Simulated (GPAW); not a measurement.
## A GW chain in GPAW: MgSe (Fm-3m)

How does a plane-wave GW calculation on MgSe (Fm-3m) run from the first input to the gap?

Program: GPAW 26.7.0. Level of theory: PBE and many-body steps on it, plane waves. Results are calculated unless marked as measured.

The database entry behind the starting cell differs from later determinations by our own check (0.1 to 0.3 % short, probably kX units), so it need not match the best structure at ambient conditions.

**1. The structure**

The structure is cubic, space group Fm-3m (No. 225). Conventional cell: a = 5.451 Å, b = 5.451 Å, c = 5.451 Å, α = 90.00°, β = 90.00°, γ = 90.00°. Nearest to Mg lie 6 Se at 2.73 Å. Nearest to Se lie 6 Mg at 2.73 Å. Farther neighbours and most contacts between anions are not listed.

The cell and positions come from the Crystallography Open Database and are kept as given unless a step says otherwise.

**2. Ground state**

This step: GPAW 26.7.0; DFT, PBE, plane waves, PAW.

The ground-state density comes first.

run.py

```python
import json
import numpy as np
from gpaw.mpi import world
from ase import Atoms
from gpaw import GPAW, PW, FermiDirac

atoms = Atoms(['Mg', 'Se'],
    cell=[[0.0000000000, 2.7255000000, 2.7255000000],
      [2.7255000000, 0.0000000000, 2.7255000000],
      [2.7255000000, 2.7255000000, 0.0000000000]],
    scaled_positions=[[0.0000000000, 0.0000000000, 0.0000000000],
      [0.5000000000, 0.5000000000, 0.5000000000]],
    pbc=(True, True, True))
calc = GPAW(mode=PW(450),
    xc='PBE',
    kpts={'size': (8, 8, 8), 'gamma': True},
    occupations=FermiDirac(0.001),
    nbands=-7,
    convergence={'density': 1e-6, 'bands': -3},
    maxiter=100,
    txt='gs.txt')
atoms.calc = calc
res = {'energy': atoms.get_potential_energy()}
kpts = calc.get_ibz_k_points()
res['kpts'] = kpts
res['eigenvalues'] = [calc.get_eigenvalues(kpt=k) for k in range(len(kpts))]
res['n_electrons'] = calc.get_number_of_electrons()
calc.write('gs.gpw')

if world.rank == 0:
    with open('result.json', 'w') as f:
        json.dump(res, f, default=lambda x: x.tolist())
```

Run with:

```
mpirun -n 4 gpaw python run.py
```

Numbers of over 12 decimals in the logs are rounded to 6 here.

Log:

```text
__  _  _
 | _ |_)|_||  |
 |__||  | ||/\| - 26.7.0

Input parameters:
  mode=PW(ecut=450.000000),
  convergence={'density': 1e-06, 'bands': -3},
  kpts=MonkhorstPack(size=(8, 8, 8), gamma=True),
  maxiter=100,
  nbands=-7,
  occupations=Occupations(name='fermi-dirac', width=0.001, fixmagmom=False),
  xc=XC(name='PBE')
  [... matrices ...]
Diagonalizing LCAO Hamiltonian
Converting LCAO to pw mode

                Se

       Mg

Atoms  # Å, Bohr magnetons
|   | symbol |        x |        y |        z |    initial magnetic moments |
| 0 |     Mg | 0.000000 | 0.000000 | 0.000000 | ( 0.0000,  0.0000,  0.0000) |
| 1 |     Se | 2.725500 | 2.725500 | 2.725500 | ( 0.0000,  0.0000,  0.0000) |

Unit cell  # Å
| periodic |        x |        y |        z |  lengths |    angles |
|      yes | 0.000000 | 2.725500 | 2.725500 | 3.854439 | 60.000000 |
|      yes | 2.725500 | 0.000000 | 2.725500 | 3.854439 | 60.000000 |
|      yes | 2.725500 | 2.725500 | 0.000000 | 3.854439 | 60.000000 |

Number of symmetries: 48
Symmetry operations  # r_c * U_cc + t_c -> r_c
|    | kind |            matrix            |
|  0 |  σ   |  1, 0, 0,  1, 0,-1,  1,-1, 0 |
|  1 |  C2  |  1, 0, 0,  1,-1, 0,  1, 0,-1 |
|  2 |  E   |  1, 0, 0,  0, 1, 0,  0, 0, 1 |
|  3 |  σ   |  1, 0, 0,  0, 0, 1,  0, 1, 0 |
|  4 |  C4  |  1, 0,-1,  1, 0, 0,  1,-1, 0 |
|  5 |  S6  |  1, 0,-1,  1,-1, 0,  1, 0, 0 |
|  6 |  σ   |  1, 0,-1,  0, 1,-1,  0, 0,-1 |
|  7 |  C3  |  1, 0,-1,  0, 0,-1,  0, 1,-1 |
|  8 |  S6  |  1,-1, 0,  1, 0, 0,  1, 0,-1 |
|  9 |  C4  |  1,-1, 0,  1, 0,-1,  1, 0, 0 |
| 10 |  C3  |  1,-1, 0,  0,-1, 1,  0,-1, 0 |
| 11 |  σ   |  1,-1, 0,  0,-1, 0,  0,-1, 1 |
| 12 |  σ   |  0, 1, 0,  1, 0, 0,  0, 0, 1 |
| 13 |  C4  |  0, 1, 0,  0, 1,-1, -1, 1, 0 |
| 14 |  C3  |  0, 1, 0,  0, 0, 1,  1, 0, 0 |
| 15 |  S6  |  0, 1, 0, -1, 1, 0,  0, 1,-1 |
| 16 |  C2  |  0, 1,-1,  1, 0,-1,  0, 0,-1 |
| 17 |  σ   |  0, 1,-1,  0, 1, 0, -1, 1, 0 |
| 18 |  S4  |  0, 1,-1,  0, 0,-1,  1, 0,-1 |
| 19 |  C4  |  0, 1,-1, -1, 1, 0,  0, 1, 0 |
| 20 |  C3  |  0, 0, 1,  1, 0, 0,  0, 1, 0 |
| 21 |  σ   |  0, 0, 1,  0, 1, 0,  1, 0, 0 |
| 22 |  S6  |  0, 0, 1,  0,-1, 1, -1, 0, 1 |
| 23 |  C4  |  0, 0, 1, -1, 0, 1,  0,-1, 1 |
| 24 |  S4  |  0, 0,-1,  1, 0,-1,  0, 1,-1 |
| 25 |  C3  |  0, 0,-1,  0, 1,-1,  1, 0,-1 |
| 26 |  C2  |  0, 0,-1,  0,-1, 0, -1, 0, 0 |
| 27 |  S6  |  0, 0,-1, -1, 0, 0,  0,-1, 0 |
| 28 |  S4  |  0,-1, 1,  1,-1, 0,  0,-1, 0 |
| 29 |  C4  |  0,-1, 1,  0, 0, 1, -1, 0, 1 |
| 30 |  C2  |  0,-1, 1,  0,-1, 0,  1,-1, 0 |
| 31 |  σ   |  0,-1, 1, -1, 0, 1,  0, 0, 1 |
| 32 |  C3  |  0,-1, 0,  1,-1, 0,  0,-1, 1 |
| 33 |  S6  |  0,-1, 0,  0, 0,-1, -1, 0, 0 |
| 34 |  S4  |  0,-1, 0,  0,-1, 1,  1,-1, 0 |
| 35 |  C2  |  0,-1, 0, -1, 0, 0,  0, 0,-1 |
| 36 |  C2  | -1, 1, 0,  0, 1, 0,  0, 1,-1 |
| 37 |  S6  | -1, 1, 0,  0, 1,-1,  0, 1, 0 |
| 38 |  S4  | -1, 1, 0, -1, 0, 1, -1, 0, 0 |
| 39 |  C3  | -1, 1, 0, -1, 0, 0, -1, 0, 1 |
| 40 |  S6  | -1, 0, 1,  0, 0, 1,  0,-1, 1 |
| 41 |  C2  | -1, 0, 1,  0,-1, 1,  0, 0, 1 |
| 42 |  C3  | -1, 0, 1, -1, 1, 0, -1, 0, 0 |
| 43 |  S4  | -1, 0, 1, -1, 0, 0, -1, 1, 0 |
| 44 |  C2  | -1, 0, 0,  0, 0,-1,  0,-1, 0 |
| 45 |  i   | -1, 0, 0,  0,-1, 0,  0, 0,-1 |
| 46 |  σ   | -1, 0, 0, -1, 1, 0, -1, 0, 1 |
| 47 |  C2  | -1, 0, 0, -1, 0, 1, -1, 1, 0 |

BZ-sampling:
  Number of BZ points: 512
  Number of IBZ points: 29

  Monkhorst-Pack size: [8, 8, 8]
  Monkhorst-Pack shift: [0.0625, 0.0625, 0.0625]

K-points  # in reciprocal-cell coordinates
|     |                                coordinates |     weight |
|   0 | (  0.00000000,   0.00000000,   0.00000000) | 0.00195312 |
|   1 | (  0.12500000,   0.12500000,   0.00000000) | 0.01171875 |
|   2 | (  0.12500000,   0.12500000,   0.12500000) | 0.01562500 |
|   3 | (  0.25000000,   0.12500000,   0.12500000) | 0.02343750 |
|   4 | (  0.25000000,   0.25000000,   0.00000000) | 0.01171875 |
|   5 | (  0.25000000,   0.25000000,   0.12500000) | 0.04687500 |
|   6 | (  0.25000000,   0.25000000,   0.25000000) | 0.01562500 |
|   7 | (  0.37500000,   0.25000000,  -0.37500000) | 0.04687500 |
|   8 | (  0.37500000,   0.25000000,   0.12500000) | 0.04687500 |
|   9 | (  0.37500000,   0.25000000,   0.25000000) | 0.04687500 |
| ... |                                            |            |
|  28 | (  0.50000000,   0.50000000,   0.50000000) | 0.00781250 |

Plane wave coefficients: 893
Cutoff: 450.000000 eV

Spin-components: 1 (collinear spins)
Bands:           15
Projectors:      10
Spin-degeneracy: 2
Datatype:        complex128

  Storage: CPU
  Wave functions: 6_215_280 bytes (1_553_820 per core)
  Projectors: 8_701_392 bytes (2_175_348 per core)
  [... matrices ...]
Parallelization:
  kpt:    4
  domain: 1
  band:   1

Density:
  Valence electrons: 16.0
  Components: 1
  Grid points: [20 20 20]
  Charge: 0.0  # |e|

Potential:
  Grid points: [20 20 20]

species:
  Mg:
    name:    Magnesium
    Z:       12.0
    valence: 10
    core:    2
    charge:  0.0  # [|e|]
    compensation charges:
      type: gauss
      rc: 0.33  # [Å]
      lmax: 2
    cutoffs:
      filter: 1.86  # [Å]
      core: 0.54  # [Å]
    projectors
    | kind |    occ | energy [eV] | rcut [Å] |
    |   2s |  2.000 |     -79.840 |    1.090 |
    |   3s |  2.000 |      -4.705 |    1.090 |
    |   2p |  6.000 |     -46.613 |    1.085 |
    |   3p |  0.000 |      -1.330 |    1.085 |
    |    d |        |       0.000 |    1.037 |

    Using partial waves for Mg as LCAO basis

  Se:
    name:    Selenium
    Z:       34.0
    valence: 6
    core:    28
    charge:  0.0  # [|e|]
    compensation charges:
      type: gauss
      rc: 0.27  # [Å]
      lmax: 2
    cutoffs:
      filter: 1.77  # [Å]
      core: 2.67  # [Å]
    projectors
    | kind |    occ | energy [eV] | rcut [Å] |
    |   4s |  2.000 |     -17.277 |    0.847 |
    |   4p |  4.000 |      -6.512 |    1.005 |
    |    s |        |       9.935 |    0.847 |
    |    p |        |      20.699 |    1.005 |
    |    d |        |       0.000 |    0.847 |

    Using partial waves for Se as LCAO basis

Reference energy: -71553.177019  # eV

eigensolver:
  PPCG
  Converge bands: -3
  niter=2

density mixing:
  MSR1-Mixer
  Pratt-step length: 0.05
  Maximum mixing coefficient: 0.75
  Old densities: 10
  SVD Regularization: 0.005
  Good broyden scale: 1.0
  Trust region scale: 1.0
  Backstep threshold: 4.0
  History deletion threshold: 6.0
  Fourier metric: weight=20.0, sigma=0.015

occupation numbers:
  Fermi-Dirac:
    width: 0.0010  # eV

poisson solver:
  ecut: 3600.000000  # eV

xc functional:
  name: PBE with 2 nearest neighbor stencil

Initialization done in: 0.924 s

convergence criteria:
- Maximum integral of absolute [dens]ity change: 1e-06 electrons / valence electron
- Maximum [total energy] change in last 3 cyles: 0.0005 eV / valence electron
- Maximum integral of absolute [eigenst]ate change: 4e-08 eV^2 / valence electron
maximum number of iterations: 100

SCF iterations
|iter     |     time |      energy | eigst |  dens |
|iter:   1|  |   -7.778452 | +0.88 |       |
|iter:   2|  |   -7.735345 | -0.00 | -1.18 |
|iter:   3|  |   -7.556408 | -1.15 | -1.22 |
|iter:   4|  |   -7.560310 | -2.65 | -1.82 |
|iter:   5|  |   -7.561321c| -3.47 | -2.26 |
|iter:   6|  |   -7.561335c| -5.38 | -3.36 |
|iter:   7|  |   -7.561337c| -5.76 | -3.84 |
|iter:   8|  |   -7.561337c| -8.49c| -4.87 |
|iter:   9|  |   -7.561337c| -8.47c| -5.49 |
|iter:  10|  |   -7.561337c| -9.08c| -6.12c|

Converged in 10 steps
SCF loop duration: 1.507 s (0.151 s/step)
Energy contributions relative to reference atoms: (reference = -71553.177019)
  [... matrices ...]
Energy contributions:
  Kinetic:          10.612940
  Coulomb:          -8.800519
  Zero:             -0.080938
  External:          0.000000
  Xc:               -9.292820
  Entropy:          -0.000000
  Spinorbit:         0.000000
  ----------------------------
  Free energy:      -7.561337
  Extrapolated:     -7.561337

dipole moment: (-7.829508, -7.829508, -7.829508)  # |e|*Ang

Fermi level: 5.855
Eigenvalues  # (at kpt = [0.000, 0.000, 0.000])
| band index |      eig [eV] | occ [0-2] |
|          0 |       -70.498 |     2.000 |
|          1 |       -37.272 |     2.000 |
|          2 |       -37.272 |     2.000 |
|          3 |       -37.272 |     2.000 |
|          4 |        -7.973 |     2.000 |
|          5 |         4.958 |     2.000 |
|          6 |         4.958 |     2.000 |
|          7 |         4.958 |     2.000 |
|          8 |         7.580 |     0.000 |
|          9 |        12.387 |     0.000 |
|         10 |        12.387 |     0.000 |
|         11 |        12.387 |     0.000 |
|         12 |        14.956 |     0.000 |
|         13 |        14.956 |     0.000 |
|         14 |        15.959 |     0.000 |

Gap: 1.822 eV
Transition (v -> c):
  (s=0, k=0, n=7, [0.00, 0.00, 0.00]) -> (s=0, k=24, n=8, [0.50, 0.50, 0.00])
Direct/indirect transitions are different
Direct gap: 2.622 eV
Transition at: (s=0, k=0, n=7, [0.00, 0.00, 0.00])
# Writing to gs.gpw (mode='')
  [... matrices ...]
```

Elapsed: 4.1 s, on 4 MPI ranks of Arm Neoverse V2, shared host; peak memory 0.59 GiB.

Numbers from this step:

```
total energy               : -7.561 eV
gap                        : 1.822 eV
k of the valence top       : 0, 0, 0
k of the conduction bottom : 0.5, 0.5, 0
least direct gap           : 2.622 eV
```

The gap is indirect, with the least direct gap 0.80 eV higher.

**3. Empty states on the mesh, 4×4×4 mesh, 138 bands**

The sums over transitions need many empty states on a uniform mesh; this step solves for them.

run.py

```python
import json
import numpy as np
from gpaw.mpi import world
from gpaw import GPAW

calc = GPAW('gs.gpw').fixed_density(kpts={'size': (4, 4, 4), 'gamma': True},
    parallel={'domain': 1, 'band': 1},
    txt='nscf.txt')
calc.diagonalize_full_hamiltonian(nbands=138)
calc.write('full.gpw', mode='all')
res = {}
kpts = calc.get_ibz_k_points()
res['kpts'] = kpts
res['eigenvalues'] = [calc.get_eigenvalues(kpt=k) for k in range(len(kpts))]
res['n_electrons'] = calc.get_number_of_electrons()

if world.rank == 0:
    with open('result.json', 'w') as f:
        json.dump(res, f, default=lambda x: x.tolist())
```

Run with:

```
mpirun -n 4 gpaw python run.py
```

Log:

```text
Diagonalizing LCAO Hamiltonian
Converting LCAO to pw mode
convergence criteria:
- Maximum integral of absolute [eigenst]ate change: 4e-08 eV^2 / valence electron
maximum number of iterations: 100

SCF iterations
|iter     |     time |      energy | eigst |  dens |
|iter:   1|  |             | +1.09 |       |
|iter:   2|  |             | +0.28 |       |
|iter:   3|  |             | -0.65 |       |
[...]
|iter:   8|  |             | -6.28 |       |
|iter:   9|  |             | -6.91 |       |
|iter:  10|  |             | -7.99c|       |
SCF steps: 10
  __  _  _
 | _ |_)|_||  |
 |__||  | ||/\| - 26.7.0

Input parameters:
  mode=PW(ecut=450.000000),
  convergence={'density': 1e-06, 'bands': -3},
  gpts=array([20, 20, 20]),
  kpts=MonkhorstPack(size=(4, 4, 4), gamma=True),
  maxiter=100,
  nbands=15,
  occupations=Occupations(name='fermi-dirac', width=0.001, fixmagmom=False),
  parallel={'domain': 1, 'band': 1},
  xc=XC(name='PBE')
Matrix size: 893x893
# Writing to full.gpw (mode='all')
  [... matrices ...]

timing:  # [seconds]
  Total: 1.424  # ━━━━━━━━━━━━━━━━━━━━━━━━━━━━━━━━━━━━━━━━━━━━━━━━━━━━━━━━━━━
```

Run time: 4.6 s. Hardware: 4 MPI ranks; peak memory 0.89 GiB.

This step gave:

| Property | Result |
| --- | --- |
| gap | 1.822 eV |
| k of the valence top | 0, 0, 0 |
| k of the conduction bottom | 0.5, 0.5, 0 |
| least direct gap | 2.622 eV |
| k points computed | 8 |
| lowest point of the top converged band, above the valence top | 111.7855 eV |

On this mesh the gap is 1.822 eV.

**4. Screening and self-energy, 4×4×4 mesh, 128 bands, screening to 125 eV**

Now the one-shot GW correction: screening in the RPA, then the self-energy of the levels asked for.

This step: G0W0 on PBE, plane waves, PAW.

run.py

```python
import json
import numpy as np
from gpaw.mpi import world
from gpaw.response.g0w0 import G0W0

gw = G0W0('full.gpw',
    filename='gw',
    kpts=[0, 5],
    bands=(6, 10),
    ecut=125,
    nbands=128,
    integrate_gamma='WS',
    ppa=True)
gw.calculate()
res = {mode: {k: v for k, v in r.items() if k != 'sigma_eskwn'}
       for mode, r in gw.all_results.items()}

if world.rank == 0:
    with open('result.json', 'w') as f:
        json.dump(res, f, default=lambda x: x.tolist())
```

Run with:

```
mpirun -n 4 gpaw python run.py
```

Log:

```text
Using integrator: PointIntegrator
FrequencyGridDescriptor(from 0.000+0.000j to 0.000+27.211j eV, 2 points)
Nonperiodic BCs:  [False False False]
Using integrator: PointIntegrator
FrequencyGridDescriptor(from 0.000+0.000j to 0.000+27.211j eV, 2 points)
Nonperiodic BCs:  [False False False]
  ___  _ _ _
 |   || | | |
 | | || | | |
 |__ ||_____|
 |___|

BZ k-points: Symmetries present (total): 48

  [... matrices ...]
64 k-points: 4 x 4 x 4 Monkhorst-Pack grid + [1/8,1/8,1/8]
8 k-points in the irreducible part of the Brillouin zone
       k-points in crystal coordinates                weights
   0:     0.00000000    0.00000000    0.00000000          1/64
   1:     0.25000000    0.25000000    0.00000000          6/64
   2:     0.25000000    0.25000000    0.25000000          8/64
   3:     0.50000000    0.25000000   -0.25000000          6/64
   4:     0.50000000    0.25000000    0.25000000         12/64
   5:     0.50000000    0.50000000    0.00000000          3/64
   6:     0.50000000    0.50000000    0.25000000         24/64
   7:     0.50000000    0.50000000    0.50000000          4/64

Distributing spins, k-points and bands (1 x 2 x 4) over 4 processes
Number of blocks: 1

Quasi particle states:
k-points (IBZ indices): [0, 5]
Band range: (6, 10)
  [... matrices ...]
Computational parameters:
Plane wave cut-off: 125 eV
Number of bands: 128
Coulomb cutoff: None
Broadening: 0.1 eV

fxc modes: GW
Kernel: RPA
Using Godby-Needs plasmon-pole approximation:
  Fitting energy: i*E0, E0 = 1.000 Hartree
Summing all q:

Calculating screened Coulomb potential
No Coulomb truncation
FrequencyGridDescriptor(from 0.000+0.000j to 0.000+27.211j eV, 2 points)
Removing empty qpoint cache files...

Calculating chi0 body with:
    Ground state adapter containing:
    Number of spins: 1
    Number of kpoints: 64
    Number of irreducible kpoints: 8
    Number of completely occupied states: 8
    Number of partially occupied states: 8
    Occupied states memory: 0.9765625 M / cpu

    Linear response parametrization:
    q_c: [0.0, 0.0, 0.0]
    Number of frequency points: 2
    Planewave cutoff: 125.0
    Number of bands: 128
    Number of planewaves: 137
    Broadening (eta): 1e-06
    comm.size: 4
    kncomm.size: 4
    blockcomm.size: 1

    Memory estimate of potentially large arrays:
        chi0_wGG: 0.572784 M / cpu
Integrating chi0 body.

Symmetries of q_c:
    Direct symmetries (Uq -> q): 48
    Indirect symmetries (TUq -> q): 0
In total 48 allowed symmetries.

  [... matrices ...]
8 groups of equivalent kpoints. 87.5% reduction.

Integral kind: response function
Integrating chi0 head and wings.

Symmetries of q_c:
    Direct symmetries (Uq -> q): 48
    Indirect symmetries (TUq -> q): 0
In total 48 allowed symmetries.

  [... matrices ...]
8 groups of equivalent kpoints. 87.5% reduction.

Integral kind: response function wings

Calculating chi0 body with:
    Ground state adapter containing:
    Number of spins: 1
    Number of kpoints: 64
    Number of irreducible kpoints: 8
    Number of completely occupied states: 8
    Number of partially occupied states: 8
    Occupied states memory: 0.9765625 M / cpu

    Linear response parametrization:
[... the further q-points ...]

Results:
f:      Occupation numbers
eps:     KS-eigenvalues [eV]
vxc:     KS vxc [eV]
exx:     Exact exchange [eV]
sigma:   Self-energies [eV]
dsigma:  Self-energy derivatives
Z:       Renormalization factors
qp:      QP-energies [eV]

k-point 0 (0): (0.000, 0.000, 0.000)                GW
band       f     eps     vxc     exx   sigma  dsigma       Z      qp
                                                                   GW
   6   1.000   4.958 -15.182 -17.781   1.594  -0.259   0.794   4.160
   7   1.000   4.958 -15.182 -17.781   1.594  -0.259   0.794   4.160
   8   0.000   7.580 -13.074  -8.703  -3.738  -0.227   0.815   8.095
   9   0.000  12.387  -9.471  -4.731  -4.391  -0.237   0.808  12.668

k-point 1 (5): (0.500, 0.500, 0.000)                GW
band       f     eps     vxc     exx   sigma  dsigma       Z      qp
                                                                   GW
   6   1.000   3.175 -13.664 -16.892   1.991  -0.273   0.785   2.203
   7   1.000   3.175 -13.664 -16.892   1.991  -0.273   0.785   2.203
   8   0.000   6.780 -10.812  -6.896  -3.547  -0.227   0.815   7.081
   9   0.000   8.925  -8.576  -4.563  -3.851  -0.221   0.819   9.058
```

Run time: 16 s. Hardware: 4 MPI ranks; peak memory 1 GiB; 65 s of CPU time.

Numbers from this step:

```
G0W0 gap on the points computed              : 2.921 eV
least direct G0W0 gap on the computed points : 3.935 eV
Z at the valence top                         : 0.7941
Z at the conduction bottom                   : 0.8152
starting gap on the mesh                     : 1.822 eV
k of the valence top                         : 0, 0, 0
k of the conduction bottom                   : 0.5, 0.5, 0
```

The gap on the mesh goes from 1.82 eV to 2.92 eV, a correction of +1.10 eV.

Limits: finite bands, cutoff and mesh; no spin-orbit coupling; coarse k mesh. v1 is the top filled band, c1 the lowest empty one. The levels before and after the correction (eV, zero at the valence-band top of each column):

|  | conduction bottom | valence top |
| --- | --- | --- |
| Kohn-Sham | 1.82 | 0.00 |
| G0W0 | 2.92 | 0.00 |

|  | level | energy (eV) |
| --- | --- | --- |
| Kohn-Sham | Γ v2-v1 | 0.000 |
| Kohn-Sham | Γ c1 | 2.622 |
| Kohn-Sham | Γ c2 | 7.429 |
| Kohn-Sham | (0.5 0.5 0) v2-v1 | -1.783 |
| Kohn-Sham | (0.5 0.5 0) c1 | 1.822 |
| Kohn-Sham | (0.5 0.5 0) c2 | 3.967 |
| G0W0 | Γ v2-v1 | 0.000 |
| G0W0 | Γ c1 | 3.935 |
| G0W0 | Γ c2 | 8.508 |
| G0W0 | (0.5 0.5 0) v2-v1 | -1.957 |
| G0W0 | (0.5 0.5 0) c1 | 2.921 |
| G0W0 | (0.5 0.5 0) c2 | 4.898 |

**5. Where the time went**

Times are wall times on 4 MPI ranks of Arm Neoverse V2, shared host, good to a factor of about two.

```
                     step   time  share  memory (GiB)
             ground state  4.1 s   16 %          0.59
 empty states on the mesh  4.6 s   18 %          0.89
screening and self-energy   16 s   65 %           1.0
```

**6. What came out**

| Quantity | Value |
| --- | --- |
| PBE gap | 1.82 eV, indirect |
| G0W0 gap on the mesh | 2.92 eV |
| GW settings | 4×4×4 mesh, 128 bands, screening to 125 eV, Godby-Needs plasmon pole |
| known limits | not at the basis limit; no spin-orbit coupling; coarse k mesh |

What this shows: G0W0 moves the gap on the mesh from 1.82 eV to 2.92 eV (+1.10 eV), with Z of 0.79 and 0.82 at the edges. Only 2 of the mesh's irreducible points were corrected, so a valley elsewhere could overtake. The dearest step here is «screening and self-energy». Bands and cutoff are finite, so the gap is not at the basis limit. The miss can reach some tenths of an eV and take either sign; the mesh is an error of its own. These stock PAW sets were not made for GW; the filled d or f shell of Se lies in the frozen core, which bears on start and correction. In the G0W0 run levels were corrected at 2 k points alone, so a gap called «on the mesh» is the least over those, and an edge elsewhere would be missed. The 4×4×4 mesh is coarse for this cell, which bears on the long-range parts of exchange and screening. The many-body steps are scalar-relativistic: spin-orbit coupling is not in them.

[Paths, hosts, dates, memory and timing lines, banners, echoed tables and standing remarks are left out of the program output.]

[Logs are printed without paths, hosts, clocks, repeated set-up lines and the standing remarks that a program may print on its own settings, such as how far it seeks lower states.]

[Runs of the session that timed out or met a known fault of the program may be left out.]

[Hosts, paths, dates, database ids (printed as entryN), source tags and the programs' standing remarks are cut or masked in the printed files.]
